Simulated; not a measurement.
**CeSiPt3: parallel and opposed starts**

A self-consistent run ends on one state, which hangs on the start. Several orders of CeSiPt3 are therefore started and their energies compared.

Method: PBE with U = 6 eV on Ce f; plane-wave spin-polarised DFT, collinear, default PAW files, self-consistent single point.

Experimental background.

“Low-energy magnetic response of the noncentrosymmetric heavy-fermion superconductor CePt3Si studied via inelastic neutron scattering” (2008, arxiv:0808.2580) reports for CePt3Si, tetragonal noncentrosymmetric, by neutron diffraction, integrated magnetic Bragg intensities (7 g single crystal grown in an image furnace): moment (ordered Ce moment in the a-b plane) 0.17 ± 0.05 μB [from only four magnetic Bragg peaks, assuming the previously proposed magnetic structure …].

Report form: the programs' logs are mostly left out.

In doubt: a part-filled 4f shell, where there is one, can sit in one of many states, so energies may not be the lowest and differences between runs may mislead.

## Step 1: The structure

The structure is tetragonal, space group P4mm (No. 99). Conventional cell: a = 4.077 Å, b = 4.077 Å, c = 5.493 Å, α = 90.00°, β = 90.00°, γ = 90.00°. Nearest to Ce lie 4 Pt at 2.97 Å and 4 Si at 3.29 Å. Nearest to Si lie 6 Pt at 2.30 to 3.19 Å and 4 Ce at 3.29 Å. Nearest to Pt lie 2 Si at 2.39 Å. Pt has 1 Si at 2.30 Å and 4 Pt at 2.82 Å and 4 Ce at 2.97 Å nearest. Farther neighbours are not listed.

As a file:

```cif
data_structure
_symmetry_space_group_name_H-M 'P 1'
_symmetry_Int_Tables_number 1
_cell_length_a 4.0768
_cell_length_b 4.0768
_cell_length_c 5.4926
_cell_angle_alpha 90.000
_cell_angle_beta 90.000
_cell_angle_gamma 90.000
_cell_volume 91.29
loop_
_atom_site_label
_atom_site_type_symbol
_atom_site_fract_x
_atom_site_fract_y
_atom_site_fract_z
_atom_site_occupancy
Ce1 Ce 0.50000 0.50000 0.72178 1
Si2 Si 0.00000 0.00000 0.01082 1
Pt3 Pt 0.50000 0.00000 0.23775 1
Pt4 Pt 0.00000 0.50000 0.23775 1
Pt5 Pt 0.00000 0.00000 0.59229 1
```

## Step 2: Start 1: ferro +

The first start has every moment pointing the same way.

Contents of input.yaml:

```yaml
crystal:
  lattice:
    - [4.07683441, 0.0, 0.0]
    - [0.0, 4.07683441, 0.0]
    - [0.0, 0.0, 5.49257428]
  atoms:
    - { symbol: Ce, position: [0.5, 0.5, 0.7217771], spin: 1.0 }
    - { symbol: Si, position: [0.0, 0.0, 0.01082112] }
    - { symbol: Pt, position: [0.5, 0.0, 0.23775441] }
    - { symbol: Pt, position: [0.0, 0.5, 0.23775441] }
    - { symbol: Pt, position: [0.0, 0.0, 0.59229295] }
magnetization:
  spin_polarized: true
kpoints:
  mp_grid: { grid: [10, 10, 8] }
hamiltonian:
  xc: pbe
  hubbard: { sites: [{ species: Ce, l: f, u_eff: 6.0 }] }
scf:
  occupations: { method: fermi_dirac, width: 0.15 }
checkpoint:
  write: ground.run
  compress: false
  write_wavefunctions: false
  write_every: 100000
```

The run is started by

```
$ dft run input.yaml --threads 4 --pin off --max-ram 8192MiB --backend cpu --events-out ev --progress --plain --runs-dir out
```

Elapsed: 66 s, on 4 threads of Arm Neoverse V2, shared host; peak memory 1.2 GiB.

Site moment by atom:

| atom | site moment (μB) |
| --- | --- |
| Ce1 | 0.984 |
| Si2 | 0.000 |
| Pt3 | -0.002 |
| Pt4 | -0.002 |
| Pt5 | -0.002 |

The run ends ferromagnetic, with moments up to 0.984 μB.

## Step 3: Order 2, typed as antiferro q=(0,1/2,1/2) +−

Wavevectors q are in fractions of the reciprocal vectors of the first cell as typed.

Opposed moments come next.

To compare like with like, the orbital state of the lowest run so far is carried over.

This order needs a doubled cell of 10 atoms.

Contents of input.yaml:

```yaml
crystal:
  lattice:
    - [4.07683441, 0.0, 0.0]
    - [0.0, 8.15366882, 0.0]
    - [0.0, 4.07683441, 5.49257428]
  atoms:
    - { symbol: Ce, position: [0.5, 0.88911145, 0.7217771], spin: 1.0 }
    - { symbol: Ce, position: [0.5, 0.38911145, 0.7217771], spin: -1.0 }
    - { symbol: Si, position: [0.0, 0.99458944, 0.01082112] }
    - { symbol: Si, position: [0.0, 0.49458944, 0.01082112] }
    - { symbol: Pt, position: [0.5, 0.881122795, 0.23775441] }
    - { symbol: Pt, position: [0.5, 0.381122795, 0.23775441] }
    - { symbol: Pt, position: [0.0, 0.131122795, 0.23775441] }
    - { symbol: Pt, position: [0.0, 0.631122795, 0.23775441] }
    - { symbol: Pt, position: [0.0, 0.703853525, 0.59229295] }
    - { symbol: Pt, position: [0.0, 0.203853525, 0.59229295] }
magnetization:
  spin_polarized: true
kpoints:
  mp_grid: { grid: [9, 7, 7] }
hamiltonian:
  xc: pbe
  hubbard:
    occupation_matrices:
      a0_more:
        matrix:
          - [0.0057, 0.0, 0.0, 0.0, 0.0, 0.0, 0.0]
          - [0.0, 0.0091, 0.0, 0.0, 0.0, 0.0041, 0.0]
          - [0.0, 0.0, 0.0091, 0.0, 0.0, 0.0, -0.0041]
          - [0.0, 0.0, 0.0, 0.9938, 0.0, 0.0, 0.0]
          - [0.0, 0.0, 0.0, 0.0, 0.0067, 0.0, 0.0]
          - [0.0, 0.0041, 0.0, 0.0, 0.0, 0.0113, 0.0]
          - [0.0, 0.0, -0.0041, 0.0, 0.0, 0.0, 0.0113]
      a0_less:
        matrix:
          - [0.0054, 0.0, 0.0, 0.0, 0.0, 0.0, 0.0]
          - [0.0, 0.008, 0.0, 0.0, 0.0, 0.0032, 0.0]
          - [0.0, 0.0, 0.008, 0.0, 0.0, 0.0, -0.0032]
          - [0.0, 0.0, 0.0, 0.0043, 0.0, 0.0, 0.0]
          - [0.0, 0.0, 0.0, 0.0, 0.0064, 0.0, 0.0]
          - [0.0, 0.0032, 0.0, 0.0, 0.0, 0.0096, 0.0]
          - [0.0, 0.0, -0.0032, 0.0, 0.0, 0.0, 0.0096]
    sites:
      - { site: 0, l: f, u_eff: 6.0, starting_ns: [{ spin: up, occupation_matrix: a0_more }, { spin: down, occupation_matrix: a0_less }] }
      - { site: 1, l: f, u_eff: 6.0, starting_ns: [{ spin: up, occupation_matrix: a0_less }, { spin: down, occupation_matrix: a0_more }] }
scf:
  occupations: { method: fermi_dirac, width: 0.15 }
  lower_state_search: "off"
checkpoint:
  write: ground.run
  compress: false
  write_wavefunctions: false
  write_every: 100000
```

Elapsed: 82 s, on 4 threads; peak memory 2.1 GiB; 5.4 min of CPU time.

Site moment by atom:

| atom | site moment (μB) |
| --- | --- |
| Ce1 | 0.981 |
| Ce2 | -0.981 |
| Si3 | 0.000 |
| Si4 | 0.000 |
| Pt5 | 0.000 |
| Pt6 | 0.000 |
| Pt7 | -0.001 |
| Pt8 | 0.001 |
| Pt9 | 0.000 |
| Pt10 | 0.000 |

The run ends antiferromagnetic, with moments up to 0.981 μB, 0.229 meV an atom above the first run in free energy.

## Step 4: Run 3 (antiferro q=(0,0,1/2) +−)

A self-consistent run from these starting moments shows which magnetic state they lead to.

To compare like with like, the orbital state of the lowest run so far is carried over.

This order needs a doubled cell of 10 atoms.

This run holds the same structure in another cell (b 8.154 → 4.077 Å, c 6.840 → 10.985 Å, α 53.4 → 90.0°).

input.yaml, the sections that differ from step 3:

```yaml
crystal:
  lattice:
    - [4.07683441, 0.0, 0.0]
    - [0.0, 4.07683441, 0.0]
    - [0.0, 0.0, 10.98514856]
  atoms:
    - { symbol: Ce, position: [0.5, 0.5, 0.36088855], spin: 1.0 }
    - { symbol: Ce, position: [0.5, 0.5, 0.86088855], spin: -1.0 }
    - { symbol: Si, position: [0.0, 0.0, 0.00541056] }
    - { symbol: Si, position: [0.0, 0.0, 0.50541056] }
    - { symbol: Pt, position: [0.5, 0.0, 0.118877205] }
    - { symbol: Pt, position: [0.5, 0.0, 0.618877205] }
    - { symbol: Pt, position: [0.0, 0.5, 0.118877205] }
    - { symbol: Pt, position: [0.0, 0.5, 0.618877205] }
    - { symbol: Pt, position: [0.0, 0.0, 0.296146475] }
    - { symbol: Pt, position: [0.0, 0.0, 0.796146475] }
kpoints:
  mp_grid: { grid: [10, 10, 4] }
# magnetization, hamiltonian, scf, checkpoint: as in step 3
```

It took 2.3 min on 4 threads; peak memory 1.9 GiB; 9.1 min of CPU time.

Site moment by atom:

```
atom  site moment (μB)
 Ce1             0.981
 Ce2            -0.981
 Si3             0.002
 Si4            -0.002
 Pt5            -0.003
 Pt6             0.003
 Pt7            -0.003
 Pt8             0.003
 Pt9            -0.006
Pt10             0.006
```

The run ends antiferromagnetic, with moments up to 0.981 μB.

## Step 5: Start 4: antiferro q=(0,1/2,0) +−

The density is converged from the given moments; the state reached depends on that start.

To compare like with like, the orbital state of the lowest run so far is carried over.

This order needs a doubled cell of 10 atoms.

This run holds the same structure in another cell (b 4.077 → 8.154 Å, c 10.985 → 5.493 Å).

input.yaml, the sections that differ from step 4:

```yaml
crystal:
  lattice:
    - [4.07683441, 0.0, 0.0]
    - [0.0, 8.15366882, 0.0]
    - [0.0, 0.0, 5.49257428]
  atoms:
    - { symbol: Ce, position: [0.5, 0.25, 0.7217771], spin: 1.0 }
    - { symbol: Ce, position: [0.5, 0.75, 0.7217771], spin: -1.0 }
    - { symbol: Si, position: [0.0, 0.0, 0.01082112] }
    - { symbol: Si, position: [0.0, 0.5, 0.01082112] }
    - { symbol: Pt, position: [0.5, 0.0, 0.23775441] }
    - { symbol: Pt, position: [0.5, 0.5, 0.23775441] }
    - { symbol: Pt, position: [0.0, 0.25, 0.23775441] }
    - { symbol: Pt, position: [0.0, 0.75, 0.23775441] }
    - { symbol: Pt, position: [0.0, 0.0, 0.59229295] }
    - { symbol: Pt, position: [0.0, 0.5, 0.59229295] }
kpoints:
  mp_grid: { grid: [10, 5, 8] }
# magnetization, hamiltonian, scf, checkpoint: as in step 4
```

Wall time 1.7 min (4 threads); peak memory 2.2 GiB; 6.8 min of CPU time.

The run ends antiferromagnetic, with moments up to 0.981 μB.

## Step 6: Run 5 (antiferro q=(1/2,1/2,0) +−)

To compare like with like, the orbital state of the lowest run so far is carried over.

This order needs a doubled cell of 10 atoms.

This run holds the same structure in another cell (a 4.077 → 8.154 Å, b 8.154 → 5.766 Å, γ 90.0 → 45.0°).

input.yaml, the sections that differ from step 5:

```yaml
crystal:
  lattice:
    - [8.15366882, 0.0, 0.0]
    - [4.07683441, 4.07683441, 0.0]
    - [0.0, 0.0, 5.49257428]
  atoms:
    - { symbol: Ce, position: [0.0, 0.5, 0.7217771], spin: 1.0 }
    - { symbol: Ce, position: [0.5, 0.5, 0.7217771], spin: -1.0 }
    - { symbol: Si, position: [0.0, 0.0, 0.01082112] }
    - { symbol: Si, position: [0.5, 0.0, 0.01082112] }
    - { symbol: Pt, position: [0.25, 0.0, 0.23775441] }
    - { symbol: Pt, position: [0.75, 0.0, 0.23775441] }
    - { symbol: Pt, position: [0.75, 0.5, 0.23775441] }
    - { symbol: Pt, position: [0.25, 0.5, 0.23775441] }
    - { symbol: Pt, position: [0.0, 0.0, 0.59229295] }
    - { symbol: Pt, position: [0.5, 0.0, 0.59229295] }
kpoints:
  mp_grid: { grid: [5, 10, 8] }
# magnetization, hamiltonian, scf, checkpoint: as in step 5
```

Wall time 60 s (4 threads); peak memory 1.7 GiB; 3.9 min of CPU time.

The run ends antiferromagnetic, with moments up to 0.980 μB, 0.0590 meV an atom above the first run in free energy.

## Step 7: Order 6, typed as antiferro q=(1/2,1/2,1/2) +−

The shells start from the occupation matrices of the lowest run so far, in the hope that the orders share one orbital state.

The cell is doubled to 10 atoms to hold this order.

This run holds the same structure in another cell (c 5.493 → 6.840 Å, α 90.0 → 65.1°, β 90.0 → 53.4°).

input.yaml, the sections that differ from step 6:

```yaml
crystal:
  lattice:
    - [8.15366882, 0.0, 0.0]
    - [4.07683441, 4.07683441, 0.0]
    - [4.07683441, 0.0, 5.49257428]
  atoms:
    - { symbol: Ce, position: [0.63911145, 0.5, 0.7217771], spin: 1.0 }
    - { symbol: Ce, position: [0.13911145, 0.5, 0.7217771], spin: -1.0 }
    - { symbol: Si, position: [0.99458944, 0.0, 0.01082112] }
    - { symbol: Si, position: [0.49458944, 0.0, 0.01082112] }
    - { symbol: Pt, position: [0.131122795, 0.0, 0.23775441] }
    - { symbol: Pt, position: [0.631122795, 0.0, 0.23775441] }
    - { symbol: Pt, position: [0.631122795, 0.5, 0.23775441] }
    - { symbol: Pt, position: [0.131122795, 0.5, 0.23775441] }
    - { symbol: Pt, position: [0.703853525, 0.0, 0.59229295] }
    - { symbol: Pt, position: [0.203853525, 0.0, 0.59229295] }
kpoints:
  mp_grid: { grid: [9, 9, 9] }
# magnetization, hamiltonian, scf, checkpoint: as in step 6
```

Run time: 76 s. Hardware: 4 threads; peak memory 2 GiB; 5 min of CPU time.

The run ends antiferromagnetic, with moments up to 0.983 μB, 0.122 meV an atom below the first run in free energy.

## Step 8: Start 7: ferro +

The same order again, its shells started from the orbital state of the lowest run.

Contents of input.yaml:

```yaml
crystal:
  lattice:
    - [4.07683441, 0.0, 0.0]
    - [0.0, 4.07683441, 0.0]
    - [0.0, 0.0, 5.49257428]
  atoms:
    - { symbol: Ce, position: [0.5, 0.5, 0.7217771], spin: 1.0 }
    - { symbol: Si, position: [0.0, 0.0, 0.01082112] }
    - { symbol: Pt, position: [0.5, 0.0, 0.23775441] }
    - { symbol: Pt, position: [0.0, 0.5, 0.23775441] }
    - { symbol: Pt, position: [0.0, 0.0, 0.59229295] }
magnetization:
  spin_polarized: true
kpoints:
  mp_grid: { grid: [10, 10, 8] }
hamiltonian:
  xc: pbe
  hubbard:
    occupation_matrices:
      a0_more:
        matrix:
          - [0.0058, 0.0, 0.0, 0.0, 0.0, 0.0, 0.0]
          - [0.0, 0.0091, 0.0, 0.0, 0.0, 0.0041, 0.0]
          - [0.0, 0.0, 0.0091, 0.0, 0.0, 0.0, -0.0041]
          - [0.0, 0.0, 0.0, 0.9936, 0.0, 0.0, 0.0]
          - [0.0, 0.0, 0.0, 0.0, 0.0067, 0.0, 0.0]
          - [0.0, 0.0041, 0.0, 0.0, 0.0, 0.0113, 0.0]
          - [0.0, 0.0, -0.0041, 0.0, 0.0, 0.0, 0.0113]
      a0_less:
        matrix:
          - [0.0053, 0.0, 0.0, 0.0, 0.0, 0.0, 0.0]
          - [0.0, 0.008, 0.0, 0.0, 0.0, 0.0031, 0.0]
          - [0.0, 0.0, 0.008, 0.0, 0.0, 0.0, -0.0031]
          - [0.0, 0.0, 0.0, 0.0044, 0.0, 0.0, 0.0]
          - [0.0, 0.0, 0.0, 0.0, 0.0064, 0.0, 0.0]
          - [0.0, 0.0031, 0.0, 0.0, 0.0, 0.0097, 0.0]
          - [0.0, 0.0, -0.0031, 0.0, 0.0, 0.0, 0.0097]
    sites:
      - { site: 0, l: f, u_eff: 6.0, starting_ns: [{ spin: up, occupation_matrix: a0_more }, { spin: down, occupation_matrix: a0_less }] }
scf:
  occupations: { method: fermi_dirac, width: 0.15 }
  lower_state_search: "off"
checkpoint:
  write: ground.run
  compress: false
  write_wavefunctions: false
  write_every: 100000
```

Wall time 46 s (4 threads); peak memory 0.98 GiB; 3 min of CPU time.

The run ends ferromagnetic, with moments up to 0.984 μB.

It ends on the same state as the earlier run of this order.

## Step 9: Order 8, typed as antiferro q=(0,0,1/2) +−

An open shell under U can end in several orbital states, so this order is run again from the occupation matrices of the lowest run so far.

input.yaml, as its differences from that of step 8:

```diff
@@ -4,9 +4,14 @@
     - [0.0, 4.07683441, 0.0]
-    - [0.0, 0.0, 5.49257428]
+    - [0.0, 0.0, 10.98514856]
   atoms:
-    - { symbol: Ce, position: [0.5, 0.5, 0.7217771], spin: 1.0 }
-    - { symbol: Si, position: [0.0, 0.0, 0.01082112] }
-    - { symbol: Pt, position: [0.5, 0.0, 0.23775441] }
-    - { symbol: Pt, position: [0.0, 0.5, 0.23775441] }
-    - { symbol: Pt, position: [0.0, 0.0, 0.59229295] }
+    - { symbol: Ce, position: [0.5, 0.5, 0.36088855], spin: 1.0 }
+    - { symbol: Ce, position: [0.5, 0.5, 0.86088855], spin: -1.0 }
+    - { symbol: Si, position: [0.0, 0.0, 0.00541056] }
+    - { symbol: Si, position: [0.0, 0.0, 0.50541056] }
+    - { symbol: Pt, position: [0.5, 0.0, 0.118877205] }
+    - { symbol: Pt, position: [0.5, 0.0, 0.618877205] }
+    - { symbol: Pt, position: [0.0, 0.5, 0.118877205] }
+    - { symbol: Pt, position: [0.0, 0.5, 0.618877205] }
+    - { symbol: Pt, position: [0.0, 0.0, 0.296146475] }
+    - { symbol: Pt, position: [0.0, 0.0, 0.796146475] }
 magnetization:
@@ -14,3 +19,3 @@
 kpoints:
-  mp_grid: { grid: [10, 10, 8] }
+  mp_grid: { grid: [10, 10, 4] }
 hamiltonian:
@@ -39,2 +44,3 @@
       - { site: 0, l: f, u_eff: 6.0, starting_ns: [{ spin: up, occupation_matrix: a0_more }, { spin: down, occupation_matrix: a0_less }] }
+      - { site: 1, l: f, u_eff: 6.0, starting_ns: [{ spin: up, occupation_matrix: a0_less }, { spin: down, occupation_matrix: a0_more }] }
 scf:
```

Elapsed: 2.3 min, on 4 threads; peak memory 1.9 GiB; 9.1 min of CPU time.

The run ends antiferromagnetic, with moments up to 0.981 μB.

It ends on the same state as the earlier run of this order.

## Step 10: Start 9: antiferro q=(0,1/2,0) +−

The same order again, its shells started from the orbital state of the lowest run.

input.yaml, the sections that differ from step 9:

```yaml
crystal:
  lattice:
    - [4.07683441, 0.0, 0.0]
    - [0.0, 8.15366882, 0.0]
    - [0.0, 0.0, 5.49257428]
  atoms:
    - { symbol: Ce, position: [0.5, 0.25, 0.7217771], spin: 1.0 }
    - { symbol: Ce, position: [0.5, 0.75, 0.7217771], spin: -1.0 }
    - { symbol: Si, position: [0.0, 0.0, 0.01082112] }
    - { symbol: Si, position: [0.0, 0.5, 0.01082112] }
    - { symbol: Pt, position: [0.5, 0.0, 0.23775441] }
    - { symbol: Pt, position: [0.5, 0.5, 0.23775441] }
    - { symbol: Pt, position: [0.0, 0.25, 0.23775441] }
    - { symbol: Pt, position: [0.0, 0.75, 0.23775441] }
    - { symbol: Pt, position: [0.0, 0.0, 0.59229295] }
    - { symbol: Pt, position: [0.0, 0.5, 0.59229295] }
kpoints:
  mp_grid: { grid: [10, 5, 8] }
# magnetization, hamiltonian, scf, checkpoint: as in step 9
```

The job ended after 1.7 min (4 threads; peak memory 2.3 GiB; 6.8 min of CPU time).

The run ends antiferromagnetic, with moments up to 0.981 μB.

It ends on the same state as the earlier run of this order.

## Step 11: Start 10: antiferro q=(1/2,1/2,0) +−

The same order again, its shells started from the orbital state of the lowest run.

input.yaml, the sections that differ from step 10:

```yaml
crystal:
  lattice:
    - [8.15366882, 0.0, 0.0]
    - [4.07683441, 4.07683441, 0.0]
    - [0.0, 0.0, 5.49257428]
  atoms:
    - { symbol: Ce, position: [0.0, 0.5, 0.7217771], spin: 1.0 }
    - { symbol: Ce, position: [0.5, 0.5, 0.7217771], spin: -1.0 }
    - { symbol: Si, position: [0.0, 0.0, 0.01082112] }
    - { symbol: Si, position: [0.5, 0.0, 0.01082112] }
    - { symbol: Pt, position: [0.25, 0.0, 0.23775441] }
    - { symbol: Pt, position: [0.75, 0.0, 0.23775441] }
    - { symbol: Pt, position: [0.75, 0.5, 0.23775441] }
    - { symbol: Pt, position: [0.25, 0.5, 0.23775441] }
    - { symbol: Pt, position: [0.0, 0.0, 0.59229295] }
    - { symbol: Pt, position: [0.5, 0.0, 0.59229295] }
kpoints:
  mp_grid: { grid: [5, 10, 8] }
# magnetization, hamiltonian, scf, checkpoint: as in step 10
```

Run time: 60 s. Hardware: 4 threads; peak memory 1.7 GiB.

The run ends antiferromagnetic, with moments up to 0.980 μB, 0.0590 meV an atom above the first run in free energy.

It ends on the same state as the earlier run of this order.

(Part 1 of 2 ends here.)

[Logs and program files are shortened in this print: banners, set-up blocks, solver, clock and traceback lines can be left out without a mark of their own.]

[Logs are printed without paths, hosts, clocks, repeated set-up lines and the standing remarks that a program may print on its own settings, such as how far it seeks lower states.]

[Hosts, paths, dates, database ids (printed as entryN), source tags and the programs' standing remarks are cut or masked in the printed files.]

[Where a cell is said to come from a database of computed structures, the database is the Materials Project.]
